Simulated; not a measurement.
# V_O (site 2) (0) in a 96-atom cell of ZrO2 (P2_1/c), part 2 of 2

One charge state (0) of a vacancy in ZrO2 (P2_1/c), run in a cell of 96 host atoms with 1 O taken out.

Plane-wave PAW DFT, r2SCAN; relaxation and single points of a defect supercell.

So far: Starting point; Geometry, r2SCAN.

## 3. Levels and charges at this geometry

Level of this step: plane-wave PAW DFT, r2SCAN; single point of a neutral defect supercell on the structure relaxed with r2SCAN; PAW set soft_1.

The relaxed structure is kept and the sampling changed to a 2×2×2 shifted mesh. This run also reports how far each state near the gap is spread.

The sampling is now a 2×2×2 shifted mesh.

The input, q0.point/input.yaml:

```yaml
crystal:
  checkpoint: "../q0.relax.run"
  host: checkpoint
basis:
  ecutwfc: 500
  xc_grid: 2
hamiltonian:
  xc: r2scan
  pseudopotentials: { kind: paw, paw: { folder: soft_1 } }
kpoints:
  mp_grid: { grid: [2, 2, 2], shift: [0.5, 0.5, 0.5] }
scf:
  occupations: { method: fermi_dirac, width: 0.01 }
  max_iter: 100
output:
  forces: true
  eigenvalues: true
  charged_corrections:
    epsilon: [[5.41, 0.0, 0.17], [0.0, 5.46, 0.0], [0.17, 0.0, 5.06]]
    static_epsilon: [[24.57, 0.0, 1.56], [0.0, 22.75, 0.0], [1.56, 0.0, 17.9]]
    defect_position: [0.724802, 0.371314, 0.488953]
  eigenstates: { localisation: true }
  populations: true
  band_densities: [{ bands: [v1, v1] }, { bands: [c1, c1] }]
  write_density: true
  write_potential: true
  volumetric_format: npy
checkpoint:
  read: "../q0.relax.run"
  write: "../q0.point.run"
  compress: false
  write_wavefunctions: false
  write_every: 100000
```

Command:

```console
> dft run input.yaml --threads 8 --pin off --max-ram 15073MiB --backend cpu --events-out ev --progress --plain --runs-dir out
```

Numbers of over 12 decimals in the logs are rounded to 6 here.

Log:

```text
[...]
crystal.checkpoint: the structure is that of <dir>, a `relax` run, at its step 6: its result, under r2scan at a charge of 0 e; 95 atoms read, 0 with a starting moment; crystal.structure_sha256 for this input is
[...]
Crystal: 95 atoms, lattice volume = 1132.759 Å³
Basis set: ecut = 500 eV, 28759 PW (Γ), exchange–correlation on 160×160×160 points (8 copies of the dense FFT grid, shifted against one another)
Bands: 476, of which v1, the nominal top of the filled ones, is band 381 counted from 1 (380 counted from 0)
Symmetry: 1 space group operations
[...]
k-points: 4 of 8 (time reversal used)
[...]
Stability of the state it starts from, as read at its close in the unpolarized treatment: not read negative (Ritz values of 1 − χ₀K, real part plus size of imaginary part, from 0.97 to 1.6, by its mixing steps under no symmetry)
[...]
SCF iter   4: F=-170251.794383 eV  HF=-170251.794383 eV  |F-HF|=1.55e-8  |Δ(HF+E_count)|=  7.28e-10  Δρ=2.87e-6  dr2=7.20e-8  dr2_τ=8.95e-9  ethr=1.31e-11  ⟨swp⟩=9.0  Hψ=12760  notcnv=0
SCF 1 converged in 4 iterations: F = -170251.794383 eV  dr2 = 7.20e-8
[...]
SCF converged after 4 iterations
Free energy (F): -170251.794383 eV
[...]
Internal energy: -170251.794383 eV  (E = F + TS)
E sigma→0 (E₀):  -170251.794383 eV
Fermi energy:    13.334008 eV
[...]
--- Forces (eV/Å), atoms counted from 1 ---
  atom   1  Zr    -0.00273651     0.00270518     0.00371179
  atom   2  Zr    -0.00083402     0.00272144     0.00751295
  [... 8 atoms left out ...]
  atom  11  O     -0.00866469    -0.00178329    -0.00246311
  [... 37 atoms left out ...]
  atom  49  Zr     0.00174375     0.00232652    -0.00048355
  [... 1 atom left out ...]
  atom  51  Zr     0.00798932    -0.00559757    -0.00697087
  [... 4 atoms left out ...]
  atom  56  O     -0.00339656    -0.00136438    -0.00350009
  [... 4 atoms left out ...]
  atom  61  Zr    -0.00978875    -0.00719513     0.00139410
  [... 4 atoms left out ...]
  atom  66  O      0.00433568    -0.01055471     0.00697593
  atom  67  O     -0.00071766     0.00105694     0.01382628
  [... 3 atoms left out ...]
  atom  71  O      0.01744746     0.00116512     0.00474420
  [... 15 atoms left out ...]
  atom  87  Zr    -0.00060810    -0.01077694    -0.00325766
  [... 2 atoms left out ...]
  atom  90  O      0.00679880     0.00466316     0.01014728
  [... 5 atoms left out ...]
  max |Σ_I F_I| component: 1.38e-3 eV/Å
--- Band table (eV) ---
[...]
[... further k-points left out ...]
--- Löwdin populations: 95 sites ---
  site symbol       q [e]
     0     Zr     10.4471
     1     Zr     10.4470
  [... 8 atoms left out ...]
    10      O      6.7037
  [... 37 atoms left out ...]
    48     Zr     10.6708
  [... 1 atom left out ...]
    50     Zr     10.6316
  [... 4 atoms left out ...]
    55      O      6.7435
  [... 4 atoms left out ...]
    60     Zr     10.6384
  [... 4 atoms left out ...]
    65      O      6.7384
    66      O      6.7486
  [... 3 atoms left out ...]
    70      O      6.6858
  [... 15 atoms left out ...]
    86     Zr     10.5718
  [... 2 atoms left out ...]
    89      O      6.7470
  [... 5 atoms left out ...]
  spilling = 0.004256 (of n_electrons = 762.000000)
--- Band densities, each state counted as filled ---
  window                                       electrons  max residual (eV)  cut levels
  bands: [v1, v1]                               2.000000             1.7e-9           0
  bands: [c1, c1]                               2.000000             5.5e-5           0
```

Run time: 2.1 min. Hardware: 8 threads of Arm Neoverse V2, shared host; peak memory 11 GiB.

The column dr2 measures how far the density is from self-consistency, as an energy; F and HF (Harris–Foulkes) agree once it is small.

Under r2SCAN at a 2×2×2 shifted mesh the largest force component on this structure is 0.02 eV/Å.

States next to the filling edge at the first k-point, on the run's own zero (eigenstates.tsv). The participation number counts the atoms that a state is spread over, of 95; bands count from 0.

| spin | band | energy (eV) | occupation | participation | largest share on | share |
| --- | --- | --- | --- | --- | --- | --- |
| both | 375 | 9.520 | 2.00 | 47.6 | O58 | 0.04 |
| both | 376 | 9.585 | 2.00 | 61.4 | O82 | 0.03 |
| both | 377 | 9.641 | 2.00 | 44.2 | O47 | 0.03 |
| both | 378 | 9.816 | 2.00 | 36.4 | O59 | 0.04 |
| both | 379 | 9.841 | 2.00 | 38.4 | O53 | 0.04 |
| both | 380 | 12.515 | 2.00 | 8.3 | Zr49 | 0.21 |
| both | 381 | 14.150 | 0.00 | 40.9 | Zr51 | 0.08 |
| both | 382 | 14.282 | 0.00 | 54.3 | Zr49 | 0.05 |
| both | 383 | 14.411 | 0.00 | 42.0 | Zr51 | 0.08 |
| both | 384 | 14.442 | 0.00 | 54.4 | Zr87 | 0.04 |
| both | 385 | 14.524 | 0.00 | 54.8 | Zr25 | 0.05 |

Under r2SCAN at the first k-point of a 2×2×2 shifted mesh, the highest filled state is spread over 8 of 95 atoms, and the lowest empty one, 1.63 eV above it, is spread over 41 of 95 atoms.

Valence electrons by atom (Löwdin), nearest atoms first, with the excess over far atoms of the same element, which can also hold differences between inequivalent host sites (the log counts sites from 0):

| atom | distance from the centre (Å) | electrons | excess |
| --- | --- | --- | --- |
| Zr51 | 2.16 | 10.632 | 0.184 |
| Zr49 | 2.17 | 10.671 | 0.223 |
| Zr61 | 2.26 | 10.638 | 0.191 |
| Zr87 | 2.29 | 10.572 | 0.124 |
| O66 | 2.52 | 6.738 | 0.009 |
| O71 | 2.53 | 6.686 | -0.044 |
| O67 | 2.61 | 6.749 | 0.019 |
| O56 | 2.62 | 6.743 | 0.014 |

Smooth density of the highest filled band in the ac plane at fractional y = 0.371, through the centre, with atoms of O within 0.45 Å of it.

Ten steps, logarithmic in the rise over the least value, from '0' (0.00 Å⁻³) to '9' (0.15 Å⁻³), each cell a mean:
```
00000000000000000000110000000
00000000000000000000100000000
21000000000000000000000000012
31000000000000000000121100024
10000000000000000001343100001
00000111000000000000464000100
00000220000000000002563122210
00000000000000000002441024431
12210000000000000002344422441
33210000000001100245678762452
22100000000013202467899975352
00000000000011013578999986210
00000000000000014678999986200
00000000000011013678999985100
00000000000012202567888752000
00000000000023301245554211100
00000000000000000000232110000
00000001000000000002563000000
00000001000000000000453100000
00000000000000000001343210000
00000000000000000001121100000
00000000000000000000000000000
00000000000000000000000000000
00000000000000000000121000000
```
Columns run along a (10.3 Å), rows up along c (10.7 Å). Atoms in or near the plane, at fractional coordinates: O at (0.23, 0.24), O at (0.23, 0.49), O at (0.47, 0.33), O at (0.23, 0.74), O at (0.23, 0.99), O at (0.47, 0.83), O at (0.72, 0.24), O at (0.97, 0.33), O at (0.72, 0.73), O at (0.73, 0.99), O at (0.97, 0.83).

Smooth density of the lowest empty band in the ac plane at fractional y = 0.371, through the centre, with atoms of O within 0.45 Å of it.

Ten steps, logarithmic in the rise over the least value, from '_' (0.00 × 1e-2 Å⁻³) to '@' (4.56 × 1e-2 Å⁻³), each cell a mean:
```
__________::==++--::::::..____________::==++++--::::..____
________....__..::--====::__________....__::::--====--..__
......::::..____::==++==..________..::..____::==++++--____
::..::--::..____::----::____..__..::::..__..::====--..__::
....::::::::..__....______........::::....::::::....____..
__......::--++--..____________........::====--..____..____
________..--====::::----..__________..::==++==::::----::..
______________..::==**++--______________..::::--++**++==::
____..::::..__..--****++::________..::::::..::==****++--..
__..::----::__..--++++--....____::--======----------......
..::------::....::::..__..::....--==++++==--....::--::..::
..::::::::==++==::____....____..--==++++==::..--++++==..__
......__..--++==::::----::____::--==++==--..--**####**--__
______..::..__..--++**++--____..--==++==..::++%%@@@@##--__
__..::====::__::==**##++--::::__::==++==..--**%%@@@@**::..
----==++==::__::==++++==::====..--++++==..--++##%%##--..::
++========::::....::..____::::..--====--::::::----..__..++
====----::==++==::......______..::----::++**==::::::..__--
::::::..__::++++==------..____......__::++**++======::__::
....____..::..::--++**++::__________::----..::==****--....
____..::--::__..--****++::______..::----::__::++##**--____
....::----..__..--==++--__....__::--==--..__::==++==::__..
....::::::....__..::..________..::----::....__..::..____..
__........--==--::______________......::++++--..__________
```
Columns run along a (10.3 Å), rows up along c (10.7 Å). Atoms in or near the plane, at fractional coordinates: O at (0.23, 0.24), O at (0.23, 0.49), O at (0.47, 0.33), O at (0.23, 0.74), O at (0.23, 0.99), O at (0.47, 0.83), O at (0.72, 0.24), O at (0.97, 0.33), O at (0.72, 0.73), O at (0.73, 0.99), O at (0.97, 0.83).

Electrostatic potential energy in the ac plane at fractional y = 0.371, through the centre, with atoms of O within 0.45 Å of it. With pseudopotentials it is smooth inside the atoms' cores, unlike the true potential.

Ten even steps from '0' (-25 eV) to '9' (16 eV), each cell a mean:
```
99998100588889999995002888899
99999656887789999998557877789
89999999876777799999998876776
49999999887741179999998877620
69999866888841389999867888721
99999300499987899997101799888
99998100588889999995001788899
99999756876678999998447876789
99999999865677799999998765777
69999999877752279999998877632
79999865788852489999999988733
99999300499988999999999999988
99998100588889999999999988899
99999656877789999999999877789
89999999876776799999998876776
49999999887751179999998877720
69999865888851389999646888721
99999300499988999996001799888
99998100588889999995002888889
99999756876678999998667866789
89999999865677799999998765677
59999999877752389999998877732
79999865788863499999756888743
99999300499988999996101799988
```
Columns run along a (10.3 Å; values clipped at the 3rd and 97th percentile), rows up along c (10.7 Å). Atoms in or near the plane, at fractional coordinates: O at (0.23, 0.24), O at (0.23, 0.49), O at (0.47, 0.33), O at (0.23, 0.74), O at (0.23, 0.99), O at (0.47, 0.83), O at (0.72, 0.24), O at (0.97, 0.33), O at (0.72, 0.73), O at (0.73, 0.99), O at (0.97, 0.83).

## 4. What came out

| Item | Value |
| --- | --- |
| charge | 0 |
| total moment | none, the run has no spin polarisation |
| energy gained in the first finished relaxation of this state as set up | 1.76 eV, from the randomly displaced start |
| largest displacement from the ideal sites | 0.07 Å |
| atoms nearest to the centre | Zr 2.16, Zr 2.17, Zr 2.26, Zr 2.29, O 2.52, O 2.53 Å |
| highest filled state at the first k-point | spread over 8 of 95 atoms |
| lowest empty state at the first k-point | 1.63 eV above it, spread over 41 of 95 atoms |

In words: At charge 0 the cell relaxes by 1.76 eV from its start (a figure that depends in part on that start) in its first finished relaxation; after the last one (r2SCAN) atoms stand up to 0.07 Å from the ideal sites; at the first k-point the highest filled state is spread over 8 of 95 atoms and the lowest empty one lies 1.63 eV above it. place-levels (r2SCAN) holds charge 0 at 0 μB, and puts (+1/0) at 2.92 eV and (0/−1) at 4.14 eV above the valence top, with a gap of 4.16 eV. The energy fell by 1.761 eV from the randomly displaced start; against the sites as typed, O66 ends farthest off, by 0.07 Å, once the mean shift is taken out. Keep in mind: r2SCAN makes the gap too small and tends to spread out bound carriers.

[Logs are printed without paths, hosts, clocks, repeated set-up lines and the standing remarks that a program may print on its own settings, such as how far it seeks lower states.]

[Hosts, paths, dates, database ids (printed as entryN), source tags and the programs' standing remarks are cut or masked in the printed files.]

[A defect's name tells the site on which it was built; relaxed atoms can leave that site.]

[For some hosts the program warned that the k-mesh of the response run may be too coarse for force constants and the static dielectric constant; such warnings are not shown here.]
